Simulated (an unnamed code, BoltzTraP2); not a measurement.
# AgRhO2: band edges, effective masses and transport, part 2 of 4

Aim: where do the bands of AgRhO2 have their extrema, how heavy are electrons and holes, and what Seebeck coefficient follows?

unnamed code; DFT LDA, scalar-relativistic, plane waves, PAW.

So far, gap on the ground-state mesh (eV): step 2 (a first look on a coarse mesh) 0.422; step 3 (relaxing cell and atoms, k-mesh 9×9×9) 0.510. The relaxed cell has a = 3.024, c = 18.339 Å (conventional setting).

## (4) Relaxation

Gaps and masses hang on the geometry, which is therefore relaxed at this level first.

Contents of input.yaml:

```yaml
crystal:
  lattice:
    - [1.5120395335, 0.8729764317, 6.1130540169]
    - [-1.5120395335, 0.8729764317, 6.1130540169]
    - [0.0, -1.7459528634, 6.1130540169]
  atoms:
    - { symbol: Ag, position: [1.0, 0.0, 0.0] }
    - { symbol: Rh, position: [0.5, 0.5, 0.5] }
    - { symbol: O, position: [0.8875122078, 0.8875122078, 0.8875122078] }
    - { symbol: O, position: [0.1124877922, 0.1124877922, 0.1124877922] }
kpoints:
  mp_grid: { grid: [15, 15, 15] }
hamiltonian:
  xc: lda
scf:
  occupations: { method: gaussian, width: 0.02 }
output:
  forces: true
  stress: true
  eigenvalues: true
  write_density: true
  write_potential: true
  elf: true
  volumetric_format: npy
relax:
  adjacent_minimum: "off"
  f_tol: 0.005
  max_steps: 80
  cell: { stress_tol: 0.05 }
```

Command:

```sh
$ dft run input.yaml --threads 2 --pin off --max-ram 5120MiB --backend cpu --events-out ev --progress --plain --runs-dir out
```

Numbers of over 12 decimals in the logs are rounded to 6 here.

Log:

```text
[...]
Crystal: 4 atoms, lattice volume = 48.414 Å³
Basis set: ecut = 420 eV, 939 PW (Γ), FFT grids on a1−a2, a2, −a2+a3
Bands: 29, of which v1, the nominal top of the filled ones, is band 24 counted from 1 (23 counted from 0)
Symmetry: 12 space group operations
[...]
k-points: 344 of 3375
[...]
SCF iter   1: F=—  HF=-14844.618122 eV  |F-HF|=—  |Δ(HF+E_count)|=         —  Δρ=1.92e-2  dr2=1.41e-1  ethr=1.77e-3  ⟨swp⟩=6.3  Hψ=39438  notcnv=0
[...]
SCF iter   8: F=-14844.580265 eV  HF=-14844.580265 eV  |F-HF|=1.10e-9  |Δ(HF+E_count)|=   2.40e-8  Δρ=5.76e-6  dr2=6.59e-9  ethr=2.08e-10  ⟨swp⟩=11.3  Hψ=61811  notcnv=0
SCF 1 converged in 8 iterations: F = -14844.580265 eV  dr2 = 6.59e-9
[...]
relax step   1: F+E_penalty+E_count = -14844.58026509 eV  Δ(F+E_penalty+E_count) = +0.000e0 eV  max|allowed force component| = 3.410e-3 eV/Å  Δτ_max = 0.0000 Å  P = +0.055 GPa  Ω = 48.414 Å³  (8 SCF iters, dr2 threshold 1.00e-7 eV, accepted)
Crystal: 4 atoms, lattice volume = 48.428 Å³
[...]
SCF iter   5: F=-14844.580205 eV  HF=-14844.580205 eV  |F-HF|=2.00e-10  |Δ(HF+E_count)|=   3.75e-9  Δρ=3.44e-6  dr2=1.46e-9  ethr=3.44e-11  ⟨swp⟩=7.0  Hψ=53527  notcnv=0
SCF 2 converged in 5 iterations: F = -14844.580205 eV  dr2 = 1.46e-9
relax step   2: F+E_penalty+E_count = -14844.58020509 eV  Δ(F+E_penalty+E_count) = +6.000e-5 eV  max|allowed force component| = 1.904e-3 eV/Å  Δτ_max = 0.0002 Å  P = +0.006 GPa  Ω = 48.428 Å³  energy of the carried Pulay correction = -6.326e-5 eV  (5 SCF iters, dr2 threshold 1.65e-8 eV, accepted)
[...]
SCF iter   1: F=—  HF=-14844.580269 eV  |F-HF|=—  |Δ(HF+E_count)|=         —  Δρ=4.50e-6  dr2=2.44e-9  ethr=1.33e-7  ⟨swp⟩=3.0  Hψ=64126  notcnv=0
eigensolver tolerance schedule: the retry pair's looser diagonalisation over-reported the residual by 26184.83 of it (diagonalisation noise at an unbounded share of the residual, at the tolerance the schedule requests for it); recorded, not acted on — ethr = c·dr2/N_el stays at c = 1.0e-1
SCF iter   2: F=—  HF=-14844.580263 eV  |F-HF|=—  |Δ(HF+E_count)|=   5.25e-6  Δρ=3.48e-6  dr2=3.61e-9  ethr=5.08e-12  ⟨swp⟩=3.0  Hψ=23528  notcnv=0
[...]
SCF iter   6: F=-14844.580263 eV  HF=-14844.580263 eV  |F-HF|=7.28e-12  |Δ(HF+E_count)|=  1.46e-11  Δρ=1.53e-7  dr2=7.48e-12  ethr=1.00e-12  ⟨swp⟩=5.0  Hψ=40966  notcnv=0
SCF 3 converged in 6 iterations: F = -14844.580263 eV  dr2 = 7.48e-12
relax step   3: F+E_penalty+E_count = -14844.58026346 eV  Δ(F+E_penalty+E_count) = -5.837e-5 eV  max|allowed force component| = 1.912e-3 eV/Å  Δτ_max = 0.0000 Å  P = +0.007 GPa  Ω = 48.428 Å³  stress off target by 2.54e-2 GPa  SCF on the basis re-selected at this cell (its energy is not comparable with the rows above)  (6 SCF iters)
basis re-selected at this cell: Δ(F+E_penalty+E_count) = -5.837e-5 eV, ΔP = +0.002 GPa vs the last step (what re-selecting the basis moved, of the pressure what is left beyond the Pulay correction that the steps carried, after the strain that the cell walked since its last selection, with what the two solves' SCF thresholds leave and, on support functions, any second-order correction that the steps lacked; it is no m [...]
SCF converged after 6 iterations
Free energy (F): -14844.580263 eV
[...]
Internal energy: -14844.580263 eV  (E = F + TS)
E sigma→0 (E₀):  -14844.580263 eV
Fermi energy:    14.375721 eV
[...]
--- Forces (eV/Å), atoms counted from 1 ---
  atom   1  Ag     0.00000000     0.00000000     0.00000000
  atom   2  Rh     0.00000000     0.00000000    -0.00000000
  atom   3  O      0.00000000    -0.00000000    -0.00191193
  atom   4  O      0.00000000     0.00000000     0.00191193
  max |Σ_I F_I| component: 4.34e-19 eV/Å
--- Stress (GPa, compression-positive) ---
       -0.001544      -0.000000      -0.000000
       -0.000000      -0.001544      -0.000000
       -0.000000      -0.000000       0.025388
  P = ⅓ Tr σ = 0.0074 GPa (0.074 kbar)
--- Band table (eV; the first three rows and the last of 344) ---
  k-point 0: bands = [... 20 lower, 10.9053, 12.3044, 12.3044, 13.0327, 15.6667, 17.1780, 17.1780, 19.6421, ... 1 higher]
  k-point 1: bands = [... 20 lower, 10.8326, 12.4392, 12.4966, 13.0576, 15.7295, 17.0029, 17.1403, 19.8741, ... 1 higher]
  k-point 2: bands = [... 20 lower, 10.8223, 12.6459, 12.8789, 13.1362, 15.8562, 16.6500, 17.0417, 20.4220, ... 1 higher]
  k-point 343: bands = [... 20 lower, 11.6644, 12.4655, 12.5458, 14.0378, 16.1960, 16.9579, 17.0429, 18.4759, ... 1 higher]
--- Relaxed structure (2 steps of the walk, 2 accepted, 1 SCFs on fresh bases) ---
[...]
cell:  # Å, volume = 48.4280 Å³
    - [1.512204, 0.873072, 6.113426]
    - [-1.512204, 0.873072, 6.113426]
    - [0, -1.746143, 6.113426]
  atoms:
    - { symbol: Ag, position: [1.0, -5.551115123125783e-17, 0.0] }
    - { symbol: Rh, position: [0.5, 0.5, 0.5] }
    - { symbol: O, position: [0.887502, 0.887502, 0.887502] }
    - { symbol: O, position: [0.112498, 0.112498, 0.112498] }
```

Wall time 32 s (2 threads of Intel Xeon Platinum 8375C at 2.90GHz (Ice Lake), shared host); peak memory 0.7 GiB.

Little changed from the start: no atom moved by 0.005 Å and no cell edge by 0.1 %.

Numbers from this step:

```yaml
pressure: 0.007433 GPa
volume_per_atom: 12.11 Å³
vbm_k: 0.06667, 0.4, -0.3333
cbm_k: 0.06667, 0.4, 0.4
gap_on_the_ground_state_mesh: 0.4749 eV
direct_gap_on_the_ground_state_mesh: 0.7849 eV
```

ELF in the ac plane of the conventional cell at fractional y = 0.000, with atoms of Ag and Rh and O within 0.2 Å of it. It is the smooth field of the valence electrons, not physical close to the nuclei.

Ten even steps from '_' (0.02) to '@' (0.76), each cell a mean:
```
####**==--::......::--++**##
****++==::..______..::==++**
**%%@@@@++::......--**@@@@%%
##****==::--==++==----==**##
____....::::------::::..____
______..::==++++++--::______
________......::......______
......::::----==----::::....
........::--------::::......
________..::::::::....______
++==::::::==****++==::::--==
@@@@%%**--::::::::::==**%%@@
@@%%##==--::------::--++##%%
----::..::==++**++==::..::--
________......::......______
......::::----==----::::....
........::::------::::......
________....::::::....______
______..::==++**++==::..____
........::::------::::......
##%%%%**--::--==--::==**%%%%
##%%@@@@++::......--**@@@@%%
++====--::..______..::--====
@@%%##++--::......::==**##%%
```
Columns run along a (3.0 Å), rows up along c (18.3 Å), edges of the conventional cell, whose origin can differ from the input's. Atoms in or near the plane, at fractional coordinates: Ag at (0.00, 0.00), Rh at (0.00, 0.50), O at (0.00, 0.89), O at (0.00, 0.11).

Electrostatic potential energy in the ac plane of the conventional cell at fractional y = 0.000, with atoms of Ag and Rh and O within 0.2 Å of it. With pseudopotentials it is smooth inside the atoms' cores, unlike the true potential.

Ten even steps from '_' (-38 eV) to '@' (18 eV), each cell a mean:
```
::--==++##@@@@@@@@%%##++==--
**##%%@@@@@@@@@@@@@@@@@@%%##
__..--##@@@@@@@@@@@@@@**::__
****##%%%%####**####%%%%##**
@@@@@@@@%%%%######%%%%@@@@@@
@@@@@@@@@@@@@@@@@@@@@@@@@@@@
@@@@@@@@@@@@@@@@@@@@@@@@@@@@
@@@@@@@@%%########%%%%@@@@@@
@@@@@@@@%%%%######%%@@@@@@@@
@@@@@@@@@@@@@@@@@@@@@@@@@@@@
####%%%%@@@@@@@@@@@@@@%%%%##
______::**%%@@@@@@%%++..____
____..==##%%@@@@@@%%**--..__
%%%%@@@@@@@@@@@@@@@@@@@@@@%%
@@@@@@@@@@@@@@@@@@@@@@@@@@@@
@@@@@@@@%%########%%%%@@@@@@
@@@@@@@@@@%%######%%@@@@@@@@
@@@@@@@@@@@@@@@@@@@@@@@@@@@@
@@@@@@@@@@@@@@@@@@@@@@@@@@@@
@@@@@@@@%%##******##%%@@@@@@
==++**%%%%%%######%%%%##**==
..::==##@@@@@@@@@@@@@@##--..
####%%%%@@@@@@@@@@@@@@%%%%##
::::--++##%%@@@@@@%%**==--::
```
Columns run along a (3.0 Å; values clipped at the 3rd and 97th percentile), rows up along c (18.3 Å), edges of the conventional cell, whose origin can differ from the input's. Atoms in or near the plane, at fractional coordinates: Ag at (0.00, 0.00), Rh at (0.00, 0.50), O at (0.00, 0.89), O at (0.00, 0.11).

Valence density in the ac plane of the conventional cell at fractional y = 0.000, with atoms of Ag and Rh and O within 0.2 Å of it. It is the smooth field of the valence electrons, not physical close to the nuclei.

Ten steps, logarithmic in the rise over the least value, from '_' (0 e/Å³) to '@' (14 e/Å³), each cell a mean:
```
@@%%##++--::......::==**%%%%
++==--::..________....::--==
%%##**==--::......::--++##%%
++++==------======------==++
__....::::----==----::......
______....::::--::::..______
________............________
____....::--====----::....__
____....::::------::::....__
________............________
====--::::::::::::::::::--==
@@@@%%**==--::::::--==**%%@@
%%%%##++--::::::::--==**##%%
::::::..::::::::::::....::::
________............________
____....::--====----::....__
____....::::------::::..____
__________..........________
______..::::------::....____
......::::--======--::::....
****++==--------------==++**
%%##**==::..........--++**##
++==--::..________....--====
@@@@%%**==::......::==##%%@@
```
Columns run along a (3.0 Å), rows up along c (18.3 Å), edges of the conventional cell, whose origin can differ from the input's. Atoms in or near the plane, at fractional coordinates: Ag at (0.00, 0.00), Rh at (0.00, 0.50), O at (0.00, 0.89), O at (0.00, 0.11).

## (5) Tight relaxation

The runs that follow take small differences, which need a base closer to rest than an ordinary relaxation gives.

Contents of input.yaml:

```yaml
crystal:
  lattice:
    - [1.5122043685, 0.8730715992, 6.1134257695]
    - [-1.5122043685, 0.8730715992, 6.1134257695]
    - [0.0, -1.7461431985, 6.1134257695]
  atoms:
    - { symbol: Ag, position: [1.0, 0.0, 0.0] }
    - { symbol: Rh, position: [0.5, 0.5, 0.5] }
    - { symbol: O, position: [0.8875018222, 0.8875018222, 0.8875018222] }
    - { symbol: O, position: [0.1124981778, 0.1124981778, 0.1124981778] }
kpoints:
  mp_grid: { grid: [15, 15, 15] }
hamiltonian:
  xc: lda
scf:
  occupations: { method: fixed }
output:
  forces: true
  stress: true
  eigenvalues: true
relax:
  adjacent_minimum: "off"
  f_tol: 0.001
  max_steps: 60
  cell: { stress_tol: 0.01 }
```

Log:

```text
[...]
Crystal: 4 atoms, lattice volume = 48.428 Å³
Basis set: ecut = 420 eV, 939 PW (Γ), FFT grids on a1−a3, a2−a3, a3
Bands: 29, of which v1, the nominal top of the filled ones, is band 24 counted from 1 (23 counted from 0)
Symmetry: 12 space group operations
[...]
k-points: 344 of 3375
[...]
--- Relaxed structure (4 steps of the walk, 4 accepted, 2 SCFs on fresh bases) ---
[...]
cell:  # Å, volume = 48.4307 Å³
    - [1.512181, 0.873058, 6.113953]
    - [-1.512181, 0.873058, 6.113953]
    - [0, -1.746117, 6.113953]
  atoms:
    - { symbol: Ag, position: [1.0, 5.551115123125783e-17, 0.0] }
    - { symbol: Rh, position: [0.5, 0.5, 0.500000] }
    - { symbol: O, position: [0.887498, 0.887498, 0.887498] }
    - { symbol: O, position: [0.112502, 0.112502, 0.112502] }
[key lines of the parts left out:]
SCF converged after 7 iterations
Free energy (F): -14844.580265 eV
Fermi energy:    14.136677 eV
P = ⅓ Tr σ = -0.0021 GPa (-0.021 kbar)
```

Run time: 51 s. Hardware: 2 threads; peak memory 0.69 GiB; 1.7 min of CPU time.

Little changed from the start: no atom moved by 0.005 Å and no cell edge by 0.1 %.

Numbers from this step:

| Quantity | Value |
| --- | --- |
| pressure | -0.002123 GPa |
| gap on the ground-state mesh | 0.4746 eV |
| direct gap on the ground-state mesh | 0.7843 eV |

## (6) Bands over the whole zone

Transport needs the bands over the whole zone. They are solved at fixed density on 18×18×18 points, with empty bands.

Contents of input.yaml:

```yaml
crystal:
  lattice:
    - [1.5121814124, 0.8730583455, 6.1139531928]
    - [-1.5121814124, 0.8730583455, 6.1139531928]
    - [0.0, -1.746116691, 6.1139531928]
  atoms:
    - { symbol: Ag, position: [1.0, 0.0, 0.0] }
    - { symbol: Rh, position: [0.5, 0.5, 0.5] }
    - { symbol: O, position: [0.8874978778, 0.8874978778, 0.8874978778] }
    - { symbol: O, position: [0.1125021222, 0.1125021222, 0.1125021222] }
kpoints:
  mp_grid: { grid: [15, 15, 15] }
  band_path:
    path:
      - [[0.0, 0.0, 0.0], [0.5, 0.5, 0.5], [0.81973921, 0.18026079, 0.5]]
      - [[0.5, -0.18026079, 0.18026079], [0.5, 0.0, 0.0], [0.0, 0.0, 0.0], [0.34013039, -0.34013039, 0.0]]
      - [[0.65986961, 0.0, 0.34013039], [0.5, 0.0, 0.5], [0.0, 0.0, 0.0]]
    npoints: 8
hamiltonian:
  xc: lda
scf:
  occupations: { method: gaussian, width: 0.01 }
  n_extra_bands: 10
output:
  eigenvalues: true
  boltztrap: { nscf_kmesh: [18, 18, 18] }
checkpoint:
  read: start.run
  write: ck
  compress: false
  write_wavefunctions: false
  write_every: 100000
```

Log:

```text
[...]
Crystal: 4 atoms, lattice volume = 48.431 Å³
Basis set: ecut = 420 eV, 939 PW (Γ), FFT grids on a1−a3, a2−a3, a3
Bands: 34, of which v1, the nominal top of the filled ones, is band 24 counted from 1 (23 counted from 0)
Symmetry: 12 space group operations
[...]
k-points: 344 of 3375
[...]
Stability of the state it starts from, as read at its close in the unpolarized treatment: not read negative (Ritz values of 1 − χ₀K, real part plus size of imaginary part, from 2.9 to 5.4, by its mixing steps under the symmetry group of the SCF that read it)
[...]
SCF iter   2: F=-14844.580265 eV  HF=-14844.580265 eV  |F-HF|=1.80e-10  |Δ(HF+E_count)|=   1.02e-8  Δρ=7.97e-7  dr2=2.26e-10  ethr=1.00e-12  ⟨swp⟩=5.0  Hψ=40220  notcnv=0
SCF 1 converged in 2 iterations: F = -14844.580265 eV  dr2 = 2.26e-10
[...]
NSCF: frozen V_eff on 59 k-points
[...]
SCF converged after 2 iterations
Free energy (F): -14844.580265 eV
[...]
Internal energy: -14844.580265 eV  (E = F + TS)
E sigma→0 (E₀):  -14844.580265 eV
Fermi energy:    14.374037 eV
[...]
--- Band table (eV; the first three rows and the last of 344) ---
  k-point 0: bands = [... 20 lower, 10.9045, 12.3032, 12.3032, 13.0310, 15.6645, 17.1769, 17.1769, 19.6408, ... 6 higher]
  k-point 1: bands = [... 20 lower, 10.8316, 12.4381, 12.4955, 13.0559, 15.7272, 17.0019, 17.1392, 19.8728, ... 6 higher]
  k-point 2: bands = [... 20 lower, 10.8212, 12.6448, 12.8778, 13.1346, 15.8539, 16.6489, 17.0407, 20.4206, ... 6 higher]
  k-point 343: bands = [... 20 lower, 11.6629, 12.4644, 12.5446, 14.0368, 16.1933, 16.9571, 17.0415, 18.4743, ... 6 higher]
```

Wall time 19 s (2 threads); peak memory 0.69 GiB; 38 s of CPU time.

Electronic bands along the path, in eV, zero at the Fermi level of the run; v1 is the highest filled band, c1 the lowest empty one:

| point | v4 | v3 | v2 | v1 | c1 | c2 | c3 | c4 |
| --- | --- | --- | --- | --- | --- | --- | --- | --- |
| Γ | -3.47 | -2.07 | -2.07 | -1.34 | 1.29 | 2.80 | 2.80 | 5.27 |
| halfway | -2.83 | -2.08 | -2.08 | -0.72 | 1.46 | 2.71 | 2.71 | 4.72 |
| T | -2.51 | -2.10 | -2.10 | -0.34 | 1.99 | 2.62 | 2.62 | 3.89 |
| halfway | -2.92 | -1.32 | -1.21 | -0.53 | 0.79 | 2.10 | 3.16 | 6.71 |
| H2 | -2.31 | -1.72 | -0.66 | -0.24 | 1.98 | 1.99 | 4.61 | 5.65 |
| jump to H0 | -2.31 | -1.72 | -0.66 | -0.24 | 1.98 | 1.99 | 4.61 | 5.65 |
| halfway | -1.92 | -1.74 | -0.63 | -0.62 | 1.96 | 2.06 | 3.28 | 5.94 |
| L | -2.00 | -1.42 | -1.06 | -0.75 | 1.93 | 2.25 | 2.53 | 5.46 |
| halfway | -3.46 | -1.53 | -0.95 | -0.95 | 1.47 | 1.97 | 2.48 | 7.27 |
| Γ | -3.47 | -2.07 | -2.07 | -1.34 | 1.29 | 2.80 | 2.80 | 5.27 |
| halfway | -3.25 | -1.28 | -0.84 | -0.77 | 1.19 | 1.83 | 2.75 | 7.80 |
| S0 | -2.31 | -1.73 | -0.64 | -0.24 | 1.97 | 1.98 | 4.90 | 5.39 |
| jump to S2 | -2.31 | -1.73 | -0.64 | -0.24 | 1.97 | 1.98 | 4.90 | 5.39 |
| halfway | -2.50 | -1.38 | -0.93 | -0.36 | 1.99 | 2.25 | 2.99 | 6.07 |
| F | -2.63 | -1.22 | -1.06 | -0.57 | 1.94 | 2.04 | 2.71 | 6.15 |
| halfway | -3.49 | -1.55 | -1.02 | -0.73 | 0.73 | 2.56 | 2.73 | 6.73 |
| Γ | -3.47 | -2.07 | -2.07 | -1.34 | 1.29 | 2.80 | 2.80 | 5.27 |

On this path the gap is indirect, 0.56 eV, with the valence top between S2 and F and the conduction bottom between F and Γ. The least direct gap is 0.90 eV.

## (7) Search between mesh points

An extremum need not lie on a mesh point. Small steps around each candidate give slope and curvature, and a Newton step moves towards the true extremum.

input.yaml, the sections that differ from step 6:

```yaml
kpoints:
  mp_grid: { grid: [15, 15, 15] }
output:
  eigenvalues: true
  eigenstates:
    kpoints:
      - [0.055555556, 0.388888889, 0.388888889]
      - [0.07175575, 0.372688695, 0.388888889]
      - [0.064908742, 0.398242075, 0.370182516]
      - [0.121055123, 0.454388457, 0.454388457]
      - [0.073624524, 0.384047323, 0.375661486]
      - [0.060397121, 0.37081992, 0.402116292]
      - [0.113326011, 0.42374881, 0.435204077]
      - [0.020695634, 0.331118433, 0.3425737]
      [... 49 more points cut here ...]
# crystal, hamiltonian, scf, checkpoint: as in step 6
```

Log:

```text
[...]
Crystal: 4 atoms, lattice volume = 48.431 Å³
Basis set: ecut = 420 eV, 939 PW (Γ), FFT grids on a1−a3, a2−a3, a3
Bands: 34, of which v1, the nominal top of the filled ones, is band 24 counted from 1 (23 counted from 0)
Symmetry: 12 space group operations
[...]
k-points: 344 of 3375
[...]
SCF iter   2: F=-14844.580265 eV  HF=-14844.580265 eV  |F-HF|=1.80e-10  |Δ(HF+E_count)|=   1.02e-8  Δρ=7.97e-7  dr2=2.26e-10  ethr=1.00e-12  ⟨swp⟩=5.0  Hψ=40220  notcnv=0
SCF 1 converged in 2 iterations: F = -14844.580265 eV  dr2 = 2.26e-10
[...]
SCF converged after 2 iterations
Free energy (F): -14844.580265 eV
[...]
Internal energy: -14844.580265 eV  (E = F + TS)
E sigma→0 (E₀):  -14844.580265 eV
Fermi energy:    14.374037 eV
[...]
--- Band table (eV; the first three rows and the last of 344) ---
  k-point 0: bands = [... 20 lower, 10.9045, 12.3032, 12.3032, 13.0310, 15.6645, 17.1769, 17.1769, 19.6408, ... 6 higher]
  k-point 1: bands = [... 20 lower, 10.8316, 12.4381, 12.4955, 13.0559, 15.7272, 17.0019, 17.1392, 19.8728, ... 6 higher]
  k-point 2: bands = [... 20 lower, 10.8212, 12.6448, 12.8778, 13.1346, 15.8539, 16.6489, 17.0407, 20.4206, ... 6 higher]
  k-point 343: bands = [... 20 lower, 11.6629, 12.4644, 12.5446, 14.0368, 16.1933, 16.9571, 17.0415, 18.4743, ... 6 higher]
```

It took 8.6 s on 2 threads; peak memory 0.69 GiB; 17 s of CPU time.

[end of part 2 of 4]

[Launcher and loader lines and one remark on files are left out of these logs.]

[Logs are printed without paths, hosts, clocks, repeated set-up lines and the standing remarks that a program may print on its own settings, such as how far it seeks lower states.]

[Hosts, paths, dates, database ids (printed as entryN), source tags and the programs' standing remarks are cut or masked in the printed files.]
